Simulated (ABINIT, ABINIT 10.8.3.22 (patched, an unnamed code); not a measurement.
# Li2HN (R3m): G0W0 with ABINIT, start to end

Wanted: ground state, empty states, screening and self-energy for Li2HN (R3m).

Main program and level: ABINIT 10.8.3.22 (patched build); PBEsol and many-body steps on it, plane waves.

## (1) The starting structure

It takes space group R3m (No. 160, trigonal). The conventional cell has a = 3.603 Å, b = 3.603 Å, c = 9.097 Å, α = 90.00°, β = 90.00°, γ = 120.00°. Nearest to Li lie 1 H at 1.76 Å and 3 N at 2.09 Å. Li has 4 N at 2.07 to 2.29 Å and 3 H at 2.08 Å nearest. Nearest to H lie 1 N at 1.03 Å and 4 Li at 1.76 to 2.08 Å. N has 1 H at 1.03 Å and 7 Li at 2.07 to 2.29 Å nearest. Farther neighbours and most contacts between anions are not listed.

The cell and positions are those that the Materials Project relaxed with its own functionals (PBE, PBE+U or r2SCAN), kept fixed.

## (2) Ground state

This step: ABINIT 10.8.3.22 (patched build); DFT, PBEsol, plane waves, norm-conserving pseudopotentials.

The ground-state density comes first.

The input, run.abi:

```
acell 3*1.0 Angstrom
rprim 
  1.801550854310 1.040125870694 3.032341226900
  -1.801550854310 1.040125870694 3.032341226900
  0.000000000000 -2.080251741389 3.032341226900
ntypat 3
znucl 3 1 7
natom 4
typat 1 1 2 3
xred 
  0.282210000000 0.282210000000 0.282210000000
  0.747246000000 0.747246000000 0.747246000000
  0.088517000000 0.088517000000 0.088517000000
  0.975026000000 0.975026000000 0.975026000000
pp_dirpath "pseudos"
pseudos "Li.upf, H.upf, N.upf"
ecut 36
ngkpt 8 8 8
nshiftk 1
shiftk 0 0 0
kptopt 1
chksymbreak 0
nband 12
occopt 1
tolvrs 1e-10
nstep 60
prtwf 0
optforces 0
optstress 0
indata_prefix "in"
outdata_prefix "out"
tmpdata_prefix "tmp"
```

Command:

```
> abinit run.abi > log
```

Numbers of over 12 decimals in the logs are rounded to 6 here.

The log of the run:

```text
.Version 10.8.3.22 of ABINIT. v10.8.2 released Aug 2026.

 Symmetries : space group R3 m (#160); Bravais hR (rhombohedral)
================================================================================
 Values of the parameters that define the memory need of the present run
     intxc =       0    ionmov =       0      iscf =       7    lmnmax =       4
     lnmax =       4     mgfft =      40  mpssoang =       2    mqgrid =    3001
     natom =       4  nloc_mem =       1    nspden =       1   nspinor =       1
    nsppol =       1      nsym =       6    n1xccc =    2501    ntypat =       3
    occopt =       1   xclevel =       2
-    mband =          12        mffmem =           1         mkmem =          65
       mpw =        2393          nfft =       64000          nkpt =          65
================================================================================
  Rough estimation (10% accuracy) of disk space for files :
================================================================================

--------------------------------------------------------------------------------
------------- Echo of variables that govern the present computation ------------
--------------------------------------------------------------------------------
 -outvars: echo values of preprocessed input variables --------
            acell      1.8897261259E+00  1.8897261259E+00  1.8897261259E+00 Bohr

      chksymbreak           0
             ecut      3.60000000E+01 Hartree
-          fftalg         112

              ixc     -116133
              kpt      0.00000000E+00  0.00000000E+00  0.00000000E+00
                       1.25000000E-01  0.00000000E+00  0.00000000E+00
                       2.50000000E-01  0.00000000E+00  0.00000000E+00
                       3.75000000E-01  0.00000000E+00  0.00000000E+00
                       5.00000000E-01  0.00000000E+00  0.00000000E+00
                       1.25000000E-01  1.25000000E-01  0.00000000E+00
                       2.50000000E-01  1.25000000E-01  0.00000000E+00
                       3.75000000E-01  1.25000000E-01  0.00000000E+00
                       5.00000000E-01  1.25000000E-01  0.00000000E+00
   [... 39 further rows ...]
                       5.00000000E-01  2.50000000E-01  2.50000000E-01
                      -3.75000000E-01  2.50000000E-01  2.50000000E-01
                       outvar_i_n : Printing only first  50 k-points.
         kptrlatt        8    0    0      0    8    0      0    0    8
          kptrlen      5.44710035E+01
P           mkmem          65
            natom           4
            nband          12
            ngfft          40      40      40
             nkpt          65
            nstep          60
             nsym           6
           ntypat           3
              occ      2.000000  2.000000  2.000000  2.000000  2.000000  2.000000
                       0.000000  0.000000  0.000000  0.000000  0.000000  0.000000
        optforces           0
        optstress           0
            prtwf           0
            rprim      1.8015508543E+00  1.0401258707E+00  3.0323412269E+00
[...]
spgroup         160

           tolvrs      1.00000000E-10

             xred      2.8221000000E-01  2.8221000000E-01  2.8221000000E-01
[...]
znucl        3.00000    1.00000    7.00000

================================================================================

 chkinp: Checking input parameters for consistency.

================================================================================
== DATASET  1 ==================================================================
-   mpi_nproc: 1, omp_nthreads: -1 (-1 if OMP is not activated)

--- !DatasetInfo
iteration_state: {dtset: 1, }
dimensions: {natom: 4, nkpt: 65, mband: 12, nsppol: 1, nspinor: 1, nspden: 1, mpw: 2393, }
cutoff_energies: {ecut:  36.0, pawecutdg:  -1.0, }
electrons: {nelect:   1.20000000E+01, charge:   0.00000000E+00, occopt:   1.00000000E+00, tsmear:   1.00000000E-02, }

 Real(R)+Recip(G) space primitive vectors, cartesian coordinates (Bohr,Bohr^-1):
 R(1)=  3.4044377  1.9655530  5.7302944  G(1)=  0.1468671  0.0847938  0.0581704
 R(2)= -3.4044377  1.9655530  5.7302944  G(2)= -0.1468671  0.0847938  0.0581704
 R(3)=  0.0000000 -3.9311061  5.7302944  G(3)=  0.0000000 -0.1695876  0.0581704
 Unit cell volume ucvol=  2.3006913E+02 bohr^3
 Angles (23,13,12)=  5.86694919E+01  5.86694919E+01  5.86694919E+01 degrees

 getcut: wavevector=  0.0000  0.0000  0.0000  ngfft=  40  40  40
         ecut(hartree)=     36.000   => boxcut(ratio)=   2.13203

--- Pseudopotential description ------------------------------------------------
- Li Generated using ONCVPSP code by D. R. Hamann
-  3.00000   3.00000  180301                  znucl, zion, pspdat
12 -116133 1 -1 1944                          pspcod,pspxc,lmax,lloc,mmax
     nproj     2     2
  pspatm : epsatm=    2.60875052
         --- l  ekb(1:nproj) -->
[...]
pspatm: atomic psp has been read  and splines computed

- H Generated using ONCVPSP code by D. R. Hamann
-  1.00000   1.00000  180301                  znucl, zion, pspdat
12 -116133 1 -1 1180                          pspcod,pspxc,lmax,lloc,mmax
     nproj     2     1
  pspatm : epsatm=    0.35585368
         --- l  ekb(1:nproj) -->
[...]
1   -0.494138
 pspatm: atomic psp has been read  and splines computed

- N Generated using ONCVPSP code by D. R. Hamann
-  7.00000   5.00000  180301                  znucl, zion, pspdat
12 -116133 1 -1 1058                          pspcod,pspxc,lmax,lloc,mmax
     nproj     2     2
  pspatm : epsatm=    5.26508482
         --- l  ekb(1:nproj) -->
[...]
pspatm: atomic psp has been read  and splines computed

   1.30061274E+02                                ecore*ucvol(ha*bohr**3)
--------------------------------------------------------------------------------

_setup2: Arith. and geom. avg. npw (full set) are    2373.357    2373.347

================================================================================

--- !BeginCycle
iteration_state: {dtset: 1, }
solver: {iscf: 7, nstep: 60, nline: 4, wfoptalg: 0, }
tolerances: {tolvrs: 1.00E-10, }

     iter   Etot(hartree)      deltaE(h)  residm     vres2
 ETOT  1  -25.102022312155    -2.510E+01 5.500E-02 8.992E+02
 ETOT  2  -25.078403084592     2.362E-02 2.980E-03 9.647E+02
 ETOT  3  -25.284138175187    -2.057E-01 4.647E-03 1.137E+01
 ETOT  4  -25.285714979865    -1.577E-03 9.943E-04 9.226E-01
 ETOT  5  -25.285761726558    -4.675E-05 6.713E-04 8.695E-02
 ETOT  6  -25.285776781121    -1.505E-05 6.714E-04 4.955E-03
 ETOT  7  -25.285777146384    -3.653E-07 1.797E-04 6.186E-05
 ETOT  8  -25.285777150023    -3.639E-09 3.333E-04 5.290E-06
 ETOT  9  -25.285777150800    -7.770E-10 6.643E-05 3.814E-07
 ETOT 10  -25.285777150877    -7.697E-11 1.210E-04 1.396E-08
 ETOT 11  -25.285777150880    -2.824E-12 2.156E-05 4.983E-11

 At SCF step   11       vres2   =  4.98E-11 < tolvrs=  1.00E-10 =>converged.

--- !ResultsGS
iteration_state: {dtset: 1, }
comment   : Summary of ground state results
lattice_vectors:
- [  3.4044377,   1.9655530,   5.7302944, ]
- [ -3.4044377,   1.9655530,   5.7302944, ]
- [  0.0000000,  -3.9311061,   5.7302944, ]
lattice_lengths: [   6.94909,    6.94909,    6.94909, ]
lattice_angles: [ 58.669,  58.669,  58.669, ] # degrees, (23, 13, 12)
lattice_volume:   2.3006913E+02
convergence: {deltae: -2.824E-12, res2:  4.983E-11, residm:  2.156E-05, diffor:  0.000E+00, }
etotal    :  -2.52857772E+01
entropy   :   0.00000000E+00
fermie    :   4.93996043E-02
cartesian_stress_tensor: null
pressure_GPa: null
xred      :
- [  2.8221E-01,   2.8221E-01,   2.8221E-01, Li]
- [  7.4725E-01,   7.4725E-01,   7.4725E-01, Li]
- [  8.8517E-02,   8.8517E-02,   8.8517E-02,  H]
- [  9.7503E-01,   9.7503E-01,   9.7503E-01,  N]
cartesian_forces: null
force_length_stats: {min: null, max: null, mean: null, }

 Integrated electronic density in atomic spheres:
 ------------------------------------------------
 Atom  Sphere_radius  Integrated_density
[...]
4        2.00000          5.19233334
================================================================================

 ----iterations are completed or convergence reached----

 Mean square residual over all n,k,spin=   62.608E-09; max=  21.556E-06
 reduced coordinates (array xred) for    4 atoms
       0.282210000000      0.282210000000      0.282210000000
       0.747246000000      0.747246000000      0.747246000000
       0.088517000000      0.088517000000      0.088517000000
       0.975026000000      0.975026000000      0.975026000000
 rms dE/dt=  0.0000E+00; max dE/dt=  0.0000E+00; dE/dt below (all hartree)
    1       0.000000000000      0.000000000000      0.000000000000
    2       0.000000000000      0.000000000000      0.000000000000
    3       0.000000000000      0.000000000000      0.000000000000
    4       0.000000000000      0.000000000000      0.000000000000

 cartesian coordinates (angstrom) at end:
    1      0.000000    -2.8e-13     2.567271
    2     -0.000000    -7.5e-13     6.797715
    3      0.000000    -9e-14     0.805241
    4     -0.000000    -9.7e-13     8.869835
 length scales=  1.889726125908  1.889726125908  1.889726125908 bohr
              =  1.000000000000  1.000000000000  1.000000000000 angstroms
 prteigrs : about to open file out_EIG
 Fermi (or HOMO) energy (hartree) =   0.04940   Average Vxc (hartree)=  -0.33465
 Eigenvalues (hartree) for nkpt=  65  k points:
 kpt#   1, nband= 12, wtk=  0.00195, kpt=  0.0000  0.0000  0.0000 (reduced coord)
  -1.57185   -1.55320   -0.46942   -0.07302    0.04940    0.04940    0.13791    0.29872
   0.35912    0.35912    0.52063    0.58293
 prteigrs : prtvol=0 or 1, do not print more k-points.

--- !EnergyTerms
iteration_state     : {dtset: 1, }
comment             : Components of total free energy in Hartree
kinetic             :  1.80415172424608E+01
hartree             :  6.12271221191464E+00
xc                  : -6.69942451106868E+00
Ewald energy        : -1.37921341827783E+01
psp_core            :  5.65313891782687E-01
local_psp           : -1.93961025972039E+01
non_local_psp       : -1.01276592059870E+01
total_energy        : -2.52857771508797E+01
total_energy_eV     : -6.88061048582390E+02
band_energy         : -7.38486089977383E+00

== END DATASET(S) ==============================================================
================================================================================

 -outvars: echo values of variables after computation  --------
           etotal     -2.5285777151E+01
            nband          12
             nkpt          65
          spgroup         160
 [... the other variables as echoed above ...]

 Calculation completed.
```

Wall time 50 s (1 MPI rank of Intel Xeon Platinum 8559C (Emerald Rapids), shared host); peak memory 0.1 GiB.

This step gave:

* total energy: -688.0610 eV
* gap: 2.408 eV
* k of the valence top: 0, 0, 0
* k of the conduction bottom: 0, 0, 0
* least direct gap: 2.408 eV

The gap is direct, at Γ.

(Continued in part 2 of 3.)

[Paths, hosts, dates, memory and timing lines, banners, echoed tables and standing remarks are left out of the program output.]

[Logs are printed without paths, hosts, clocks, repeated set-up lines and the standing remarks that a program may print on its own settings, such as how far it seeks lower states.]

[Runs of the session that timed out or met a known fault of the program may be left out.]

[Hosts, paths, dates, database ids (printed as entryN), source tags and the programs' standing remarks are cut or masked in the printed files.]

[G0W0 gaps are taken among the corrected bands and points alone; a level outside them can change the order at an edge.]

[Where the unnamed code stands beside ABINIT at settings called matched, ABINIT's density can come from a denser mesh and the files from another edition; pairs whose starting gaps differed by over 0.03 eV were left out, so agreement reads better than it is.]
